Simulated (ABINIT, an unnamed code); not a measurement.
# Tb (P6_3/mmc): phonons and their coupling to the electrons, part 3 of 6

How strong is the electron-phonon coupling in Tb (P6_3/mmc)?

ABINIT 10.8.3; DFT PBE, scalar-relativistic, plane waves, PseudoDojo norm-conserving, 4f in core pseudopotentials.

So far. Step 4 (Ground state): The cell stands at -0.62 GPa: the relaxation ran with a smoothed and higher cutoff, and the difference is a stress of the finite basis. Step 5 (Zone-centre response): The acoustic modes at Γ come out as far as 1.6 cm⁻¹ from zero, where they should vanish, a small numerical error. The relaxed cell has a = 3.619, c = 5.682 Å (conventional setting).

## 7. Interpolated phonon bands

anaddb transforms the dynamical matrices to force constants and back along the path; points of the mesh come back as solved, but for the sum rule and, in polar crystals, the LO-TO term at Γ; the rest is interpolation.

Contents of anaddb.abi:

```
ddb_filepath "all_DDB"
output_file "anaddb.abo"
outdata_prefix "anaddb"
ifcflag 1
ngqpt 3 3 2
nqshft 1
q1shft 0.0 0.0 0.0
asr 1
chneut 0
dipdip 0
dipquad 0
quadquad 0
enunit 0
eivec 0
nph1l 93
qph1l 
    0.0 0.0 0.0 1.0
    0.05 0.0 0.0 1.0
    0.1 0.0 0.0 1.0
    0.15 0.0 0.0 1.0
    0.2 0.0 0.0 1.0
    0.25 0.0 0.0 1.0
    0.3 0.0 0.0 1.0
    0.35 0.0 0.0 1.0
    0.4 0.0 0.0 1.0
    0.45 0.0 0.0 1.0
    0.5 0.0 0.0 1.0
    0.48333333 0.03333333 0.0 1.0
    0.46666667 0.06666667 0.0 1.0
    0.45 0.1 0.0 1.0
    0.43333333 0.13333333 0.0 1.0
    0.41666667 0.16666667 0.0 1.0
    0.4 0.2 0.0 1.0
    0.38333333 0.23333333 0.0 1.0
    0.36666667 0.26666667 0.0 1.0
    0.35 0.3 0.0 1.0
    0.33333333 0.33333333 0.0 1.0
    0.3 0.3 0.0 1.0
    0.26666667 0.26666667 0.0 1.0
    0.23333333 0.23333333 0.0 1.0
    0.2 0.2 0.0 1.0
    0.16666667 0.16666667 0.0 1.0
    0.13333333 0.13333333 0.0 1.0
    0.1 0.1 0.0 1.0
    0.06666667 0.06666667 0.0 1.0
    0.03333333 0.03333333 0.0 1.0
    0.0 0.0 0.0 1.0
    0.0 0.0 0.05 1.0
    0.0 0.0 0.1 1.0
    0.0 0.0 0.15 1.0
    0.0 0.0 0.2 1.0
    0.0 0.0 0.25 1.0
    0.0 0.0 0.3 1.0
    0.0 0.0 0.35 1.0
    0.0 0.0 0.4 1.0
    0.0 0.0 0.45 1.0
    0.0 0.0 0.5 1.0
    0.05 0.0 0.5 1.0
    0.1 0.0 0.5 1.0
    0.15 0.0 0.5 1.0
    0.2 0.0 0.5 1.0
    0.25 0.0 0.5 1.0
    0.3 0.0 0.5 1.0
    0.35 0.0 0.5 1.0
    0.4 0.0 0.5 1.0
    0.45 0.0 0.5 1.0
    0.5 0.0 0.5 1.0
    0.48333333 0.03333333 0.5 1.0
    0.46666667 0.06666667 0.5 1.0
    0.45 0.1 0.5 1.0
    0.43333333 0.13333333 0.5 1.0
    0.41666667 0.16666667 0.5 1.0
    0.4 0.2 0.5 1.0
    0.38333333 0.23333333 0.5 1.0
    0.36666667 0.26666667 0.5 1.0
    0.35 0.3 0.5 1.0
    0.33333333 0.33333333 0.5 1.0
    0.3 0.3 0.5 1.0
    0.26666667 0.26666667 0.5 1.0
    0.23333333 0.23333333 0.5 1.0
    0.2 0.2 0.5 1.0
    0.16666667 0.16666667 0.5 1.0
    0.13333333 0.13333333 0.5 1.0
    0.1 0.1 0.5 1.0
    0.06666667 0.06666667 0.5 1.0
    0.03333333 0.03333333 0.5 1.0
    0.0 0.0 0.5 1.0
    0.5 0.0 0.5 1.0
    0.5 0.0 0.45 1.0
    0.5 0.0 0.4 1.0
    0.5 0.0 0.35 1.0
    0.5 0.0 0.3 1.0
    0.5 0.0 0.25 1.0
    0.5 0.0 0.2 1.0
    0.5 0.0 0.15 1.0
    0.5 0.0 0.1 1.0
    0.5 0.0 0.05 1.0
    0.5 0.0 0.0 1.0
    0.33333333 0.33333333 0.5 1.0
    0.33333333 0.33333333 0.45 1.0
    0.33333333 0.33333333 0.4 1.0
    0.33333333 0.33333333 0.35 1.0
    0.33333333 0.33333333 0.3 1.0
    0.33333333 0.33333333 0.25 1.0
    0.33333333 0.33333333 0.2 1.0
    0.33333333 0.33333333 0.15 1.0
    0.33333333 0.33333333 0.1 1.0
    0.33333333 0.33333333 0.05 1.0
    0.33333333 0.33333333 0.0 1.0
```

Contents of mrgddb.in:

```
all_DDB
merged
6
dfpt_gammao_DDB
dfpt_qo_DS1_DDB
dfpt_qo_DS2_DDB
dfpt_qo_DS3_DDB
dfpt_qo_DS4_DDB
dfpt_qo_DS5_DDB
```

Run with:

```bash
$ mrgddb < mrgddb.in > mrgddb.log
$ OMP_NUM_THREADS=1 anaddb anaddb.abi > anaddb.log
```

Numbers of over 12 decimals in the logs are rounded to 6 here.

anaddb.abo, the main output file:

```text
[banners, grids, parts of the stress and lines that vanish by symmetry left out]
-outvars_anaddb: echo values of input variables ----------------------

 Flags :
[...]
Phonon wavevector (reduced coordinates) :  0.00000  0.00000  0.00000
 Phonon energies in Hartree :
[...]
Phonon frequencies in cm-1    :
-  0.000000E+00  0.000000E+00  0.000000E+00  6.132483E+01  6.132483E+01
-  1.039484E+02
[...]
Phonon wavevector (reduced coordinates) :  0.05000  0.00000  0.00000
 Phonon energies in Hartree :
[...]
Phonon frequencies in cm-1    :
-  1.003778E+01  1.019281E+01  1.545999E+01  6.236941E+01  6.273815E+01
-  1.040602E+02
[...]
Phonon wavevector (reduced coordinates) :  0.10000  0.00000  0.00000
 Phonon energies in Hartree :
[...]
Phonon frequencies in cm-1    :
-  1.967992E+01  1.985298E+01  3.046937E+01  6.528427E+01  6.659618E+01
-  1.043196E+02
[...]
Phonon wavevector (reduced coordinates) :  0.15000  0.00000  0.00000
 Phonon energies in Hartree :
[...]
Phonon frequencies in cm-1    :
-  2.852325E+01  2.857518E+01  4.460182E+01  6.951480E+01  7.199370E+01
-  1.045303E+02
[...]
Phonon wavevector (reduced coordinates) :  0.20000  0.00000  0.00000
 Phonon energies in Hartree :
[...]
Phonon frequencies in cm-1    :
-  3.588242E+01  3.645464E+01  5.747809E+01  7.438241E+01  7.794511E+01
-  1.044567E+02
[...]
Phonon wavevector (reduced coordinates) :  0.25000  0.00000  0.00000
 Phonon energies in Hartree :
[...]
Phonon frequencies in cm-1    :
-  4.177572E+01  4.315526E+01  6.878479E+01  7.926029E+01  8.366185E+01
-  1.039198E+02
  Phonon wavevector (reduced coordinates) :  0.30000  0.00000  0.00000
 Phonon energies in Hartree :
[...]
Phonon frequencies in cm-1    :
-  4.620859E+01  4.861989E+01  7.828629E+01  8.366409E+01  8.862158E+01
-  1.028752E+02
  Phonon wavevector (reduced coordinates) :  0.35000  0.00000  0.00000
 Phonon energies in Hartree :
[...]
Phonon frequencies in cm-1    :
-  4.931248E+01  5.286653E+01  8.582870E+01  8.727448E+01  9.253082E+01
-  1.014552E+02
  Phonon wavevector (reduced coordinates) :  0.40000  0.00000  0.00000
 Phonon energies in Hartree :
[...]
Phonon frequencies in cm-1    :
-  5.129344E+01  5.593025E+01  8.991619E+01  9.133835E+01  9.524957E+01
-  9.996392E+01
  Phonon wavevector (reduced coordinates) :  0.45000  0.00000  0.00000
 Phonon energies in Hartree :
[...]
Phonon frequencies in cm-1    :
-  5.236997E+01  5.780561E+01  9.151447E+01  9.481409E+01  9.671115E+01
-  9.881237E+01
  Phonon wavevector (reduced coordinates) :  0.50000  0.00000  0.00000
 Phonon energies in Hartree :
[...]
Phonon frequencies in cm-1    :
-  5.270815E+01  5.844157E+01  9.204815E+01  9.615099E+01  9.701800E+01
-  9.837642E+01
  Phonon wavevector (reduced coordinates) :  0.48333  0.03333  0.00000
 Phonon energies in Hartree :
[...]
Phonon frequencies in cm-1    :
-  5.321330E+01  5.863802E+01  9.142304E+01  9.657795E+01  9.693110E+01
-  9.809385E+01
  Phonon wavevector (reduced coordinates) :  0.46667  0.06667  0.00000
 Phonon energies in Hartree :
[...]
Phonon frequencies in cm-1    :
-  5.467254E+01  5.922760E+01  8.999190E+01  9.667563E+01  9.725532E+01
-  9.742930E+01
  Phonon wavevector (reduced coordinates) :  0.45000  0.10000  0.00000
 Phonon energies in Hartree :
[...]
Phonon frequencies in cm-1    :
-  5.693226E+01  6.021009E+01  8.821085E+01  9.588801E+01  9.626713E+01
-  9.829160E+01
[...]
Phonon wavevector (reduced coordinates) :  0.10000  0.00000  0.50000
 Phonon energies in Hartree :
[...]
Phonon frequencies in cm-1    :
-  4.936354E+01  4.936354E+01  5.153461E+01  5.153461E+01  8.149444E+01
-  8.149444E+01
  Phonon wavevector (reduced coordinates) :  0.15000  0.00000  0.50000
 Phonon energies in Hartree :
[...]
Phonon frequencies in cm-1    :
-  5.350979E+01  5.350979E+01  5.678567E+01  5.678567E+01  8.296287E+01
-  8.296287E+01
  Phonon wavevector (reduced coordinates) :  0.20000  0.00000  0.50000
 Phonon energies in Hartree :
[...]
Phonon frequencies in cm-1    :
-  5.801327E+01  5.801327E+01  6.089276E+01  6.089276E+01  8.605395E+01
-  8.605395E+01
  Phonon wavevector (reduced coordinates) :  0.25000  0.00000  0.50000
 Phonon energies in Hartree :
[...]
Phonon frequencies in cm-1    :
-  6.226049E+01  6.226049E+01  6.311569E+01  6.311569E+01  9.068970E+01
-  9.068970E+01
  Phonon wavevector (reduced coordinates) :  0.30000  0.00000  0.50000
 Phonon energies in Hartree :
[...]
Phonon frequencies in cm-1    :
-  6.397817E+01  6.397817E+01  6.587053E+01  6.587053E+01  9.585977E+01
-  9.585977E+01
  Phonon wavevector (reduced coordinates) :  0.35000  0.00000  0.50000
 Phonon energies in Hartree :
[...]
Phonon frequencies in cm-1    :
-  6.420007E+01  6.420007E+01  6.866434E+01  6.866434E+01  1.005567E+02
-  1.005567E+02
[...]
Phonon wavevector (reduced coordinates) :  0.33333  0.33333  0.05000
 Phonon energies in Hartree :
[...]
Phonon frequencies in cm-1    :
-  7.225970E+01  7.225970E+01  8.039971E+01  8.039971E+01  9.270782E+01
-  1.008964E+02
  Phonon wavevector (reduced coordinates) :  0.33333  0.33333  0.00000
 Phonon energies in Hartree :
[...]
Phonon frequencies in cm-1    :
-  7.606731E+01  7.606731E+01  7.673471E+01  7.673471E+01  9.268883E+01
-  1.009768E+02
-
```

Read from the output:

```
lowest frequency on the path : 0 cm⁻¹
```

Anaddb. Phonon branches along the path, in cm⁻¹:

```csv
point,branch 1,branch 2,branch 3,branch 4,branch 5,branch 6
Γ,0,0,0,61,61,104
halfway,42,43,69,79,84,104
M,53,58,92,96,97,98
halfway,63,63,84,92,95,100
K,76,76,77,77,93,101
halfway,48,56,65,86,87,102
Γ,0,0,0,61,61,104
halfway,25,25,46,57,57,99
A,45,45,45,45,81,81
halfway,62,62,63,63,91,91
L,64,64,72,72,107,107
halfway,52,52,85,85,105,105
H,46,46,96,96,100,100
halfway,56,56,73,73,93,93
A,45,45,45,45,81,81
jump to L,64,64,72,72,107,107
halfway,57,58,81,86,102,106
M,53,58,92,96,97,98
jump to H,46,46,96,96,100,100
halfway,56,56,93,94,94,99
K,76,76,77,77,93,101
```

The phonon branches as a text plot (rows in cm⁻¹):

```
    106 |****             *****          *****           ***
    101 |    ***  ****** *     **       *     ****        ** * **
     97 |      *****    *              *       *  *         ***
     92 |     ***** *****        *    *       * *  *       ** ***
     88 |    **   **   * *        *          *   *  *     **   *
     83 |    *     ** *            ***      *        ******
     79 |   **      ***   *                       *             *
     74 |  **       ****   *      *       **       *     *      *
     70 |  *        * * *   *           **
     65 | *        *   * *  **        *****         *    *     *
     61 |*      ***     *    *** *    *    *         *      *
     56 |   *  *         **     *    *      *     ****   ***
     52 |     ****               *  **       *        *     * *
     47 |    **          ***    * ***         ****     **    *
     43 |  *              *       *
     38 |   *
     34 |   *              **    *
     29 | **
     25 |                   *   *
     20 | *                    *
     16 |*                   *
     11 |*                   * *
      7 |
      2 |                     *
         Γ      M    K        Γ   A       L    H       A|L M|H  K
```

All branches are real along the path.

## 8. Density of states

Sums over the zone need many more wavevectors than were solved, so the interpolation is sampled on a dense mesh.

Contents of anaddb.abi:

```
ddb_filepath "all_DDB"
output_file "anaddb.abo"
outdata_prefix "anaddb"
ifcflag 1
ngqpt 3 3 2
nqshft 1
q1shft 0.0 0.0 0.0
asr 1
chneut 0
dipdip 0
dipquad 0
quadquad 0
prtdos 2
ng2qpt 14 14 8
dosdeltae 4.5563e-06
ntemper 11
temperinc 100.0
tempermin 0.0
```

Run with:

```bash
$ OMP_NUM_THREADS=1 anaddb anaddb.abi > anaddb.log
```

anaddb.abo, the main output file:

```text
-outvars_anaddb: echo values of input variables ----------------------

 Flags :
     ifcflag         1
 Miscellaneous information :
         asr         1
      chneut         0
 Interatomic Force Constants Inputs :
      dipdip         0
     dipquad         0
    quadquad         0
      ifcana         0
      ifcout         0
 Description of grid 1 :
        brav         1
       ngqpt         3         3         2
      nqshft         1
      q1shft
                     0.00000000E+00  0.00000000E+00  0.00000000E+00
 Phonon DOS information :
   dosdeltae  4.55630000E-06
    dossmear  4.55633525E-06
 Description of grid 2 (Fourier interp. or BZ sampling):
      ng2qpt        14        14         8
      ngrids         4
      q2shft         0.00000000E+00  0.00000000E+00  0.00000000E+00

================================================================================

 read the DDB information and perform some checks

  ==== Info on the Cryst% object ====
 Real(R)+Recip(G) space primitive vectors, cartesian coordinates (Bohr,Bohr^-1):
 R(1)=  6.8398453  0.0000000  0.0000000  G(1)=  0.1462021  0.0844098  0.0000000
 R(2)= -3.4199227  5.9234798  0.0000000  G(2)=  0.0000000  0.1688197  0.0000000
 R(3)=  0.0000000  0.0000000 10.7377727  G(3)=  0.0000000  0.0000000  0.0931292
 Unit cell volume ucvol=  4.3504823E+02 bohr^3
 Angles (23,13,12)=  9.00000000E+01  9.00000000E+01  1.20000000E+02 degrees
 Time-reversal symmetry is present
 Reduced atomic positions [iatom, xred, symbol]:
    1)    0.3333333  0.6666667  0.2500000  Tb
    2)    0.6666667  0.3333333  0.7500000  Tb

 DDB file with 6 blocks has been read.

================================================================================

 Calculation of the interatomic forces

       Homogeneous q point set in the B.Z.
 Grid q points  :       18
  1)   0.00000000E+00  0.00000000E+00  0.00000000E+00
  2)   3.33333333E-01  0.00000000E+00  0.00000000E+00
  3)  -3.33333333E-01  0.00000000E+00  0.00000000E+00
  4)   0.00000000E+00  3.33333333E-01  0.00000000E+00
  5)   3.33333333E-01  3.33333333E-01  0.00000000E+00
  6)  -3.33333333E-01  3.33333333E-01  0.00000000E+00
  7)   0.00000000E+00 -3.33333333E-01  0.00000000E+00
  8)   3.33333333E-01 -3.33333333E-01  0.00000000E+00
  9)  -3.33333333E-01 -3.33333333E-01  0.00000000E+00
 10)   0.00000000E+00  0.00000000E+00  5.00000000E-01
 11)   3.33333333E-01  0.00000000E+00  5.00000000E-01
 12)  -3.33333333E-01  0.00000000E+00  5.00000000E-01
 13)   0.00000000E+00  3.33333333E-01  5.00000000E-01
 14)   3.33333333E-01  3.33333333E-01  5.00000000E-01
 15)  -3.33333333E-01  3.33333333E-01  5.00000000E-01
 16)   0.00000000E+00 -3.33333333E-01  5.00000000E-01
 17)   3.33333333E-01 -3.33333333E-01  5.00000000E-01
 18)  -3.33333333E-01 -3.33333333E-01  5.00000000E-01

 The interatomic forces have been obtained

================================================================================

 Calculation of phonon density of states

 Average speed of sound partial sums:     0.9462300879E-03 (at units)
-                                   =           2.0701 [km/s]

 Debye frequency from partial sums:     0.4867447505E-03 (Ha)
-                                 =     0.3202626608E+01 (THz)
-Debye temperature from partial sums:     0.1537018357E+03 (K)

 Average speed of sound:     0.9934683838E-03 (at units)
-                      =           2.1734 [km/s]

 Debye frequency from DOS:     0.5110443293E-03 (Ha)
-                        =     0.3362510156E+01 (THz)
-Debye temperature from DOS:     0.1613750358E+03 (K)

-
```

This step gave:

- share of modes beyond 3i cm⁻¹ on the dense interpolated mesh: 0
- zero-point energy per atom: 14.04 meV
- heat capacity at 300 K: 24.65 J/(mol atoms K)
- vibrational entropy at 300 K: 51.47 J/(mol atoms K)

The phonon density of states has structure finer than the step of the table below, so its rows give means over 5 cm⁻¹, whole bins alone (the curve runs from -30 to 134 cm⁻¹). Peaks (cm⁻¹: height): 53.0: 0.117, 102.0: 0.211.

Tetrahedra. Table of phonon density of states by wavenumber; means over each step:

```csv
wavenumber (cm⁻¹),phonon density of states (1/cm⁻¹/cell)
0,5.0e-6
5,1.2e-4
10,4.3e-4
15,0.00132
20,0.00276
25,0.00493
30,0.00806
35,0.0122
40,0.0192
45,0.0370
50,0.103
55,0.100
60,0.0897
65,0.0759
70,0.0676
75,0.0810
80,0.0946
85,0.0836
90,0.0944
95,0.0900
100,0.151
105,0.0810
110,9.7e-4
115,0
```

Harmonic thermodynamic functions per atom, summed over the density of states scaled to three modes an atom; melting is ignored. Thermodynamic functions:

```
T (K)  F_vib (meV/atom)  S (J/mol-atom/K)  C_V (J/mol-atom/K)
    0             14.04                 0                   0
   50             12.09             11.19               16.99
  100              2.41             25.18               22.51
  200            -33.03             41.53                24.3
  300            -81.56             51.47               24.65
  400            -138.8             58.58               24.78
  500            -202.4             64.11               24.84
  600            -271.3             68.65               24.87
  700            -344.5             72.48               24.89
  800            -421.4             75.81                24.9
  900            -501.5             78.74               24.91
 1000            -584.5             81.36               24.92
```

At 300 K the heat capacity has reached 99 % of the Dulong-Petit value.

## 9. Levels on a dense mesh

The coupling is a sum over pairs of states at the Fermi level and needs a much denser mesh than the density does.

Contents of nscf.abi:

```
# bands on a dense mesh
iscf -2
getden_filepath "gso_DEN"
tolwfr 1.0d-16
nbdbuf 2
prtwf 1

# basis, mesh and filling
ecut 21.0
ngkpt 18 18 12
nshiftk 1
shiftk 0.0 0.0 0.0
istwfk *1
occopt 7
tsmear 0.01
nband 18
nstep 100
diemac 1000000.0
prtebands 0
prtgsr 0

# cell and atoms
acell 3*1.0 Angstrom
rprim 
    3.61949028 0.0 0.0
    -1.80974514 3.134570531 0.0
    0.0 0.0 5.682184591
ntypat 1
znucl 65
natom 2
typat 1 1
xred 
    1/3 2/3 0.25
    2/3 1/3 0.75
pp_dirpath "./pseudo"
pseudos "Tb.upf"
```

Run with:

```bash
$ OMP_NUM_THREADS=1 mpirun -n 4 abinit nscf.abi > nscf.log
```

nscf.abo, the main output file:

```text
[banners, grids, parts of the stress and lines that vanish by symmetry left out]
- input  file    -> nscf.abi
- output file    -> nscf.abo
- root for input  files -> nscfi
[...]
Symmetries : space group P6_3/m m c (#194); Bravais hP (primitive hexag.)
[...]
mpw =        2031          nfft =       43200          nkpt =         259
[...]
== DATASET  1 ==================================================================
[...]
cutoff_energies: {ecut:  21.0, pawecutdg:  -1.0, }
[...]
-outvars: echo values of variables after computation
            acell      1.8897261259E+00  1.8897261259E+00  1.8897261259E+00 Bohr
================================================================================
```

(Continued in part 4 of 6.)

[Host names and launcher messages were left out of these logs when they were recorded.]

[Logs are printed without paths, hosts, clocks, repeated set-up lines and the standing remarks that a program may print on its own settings, such as how far it seeks lower states.]

[Hosts, paths, dates, database ids (printed as entryN), source tags and the programs' standing remarks are cut or masked in the printed files.]
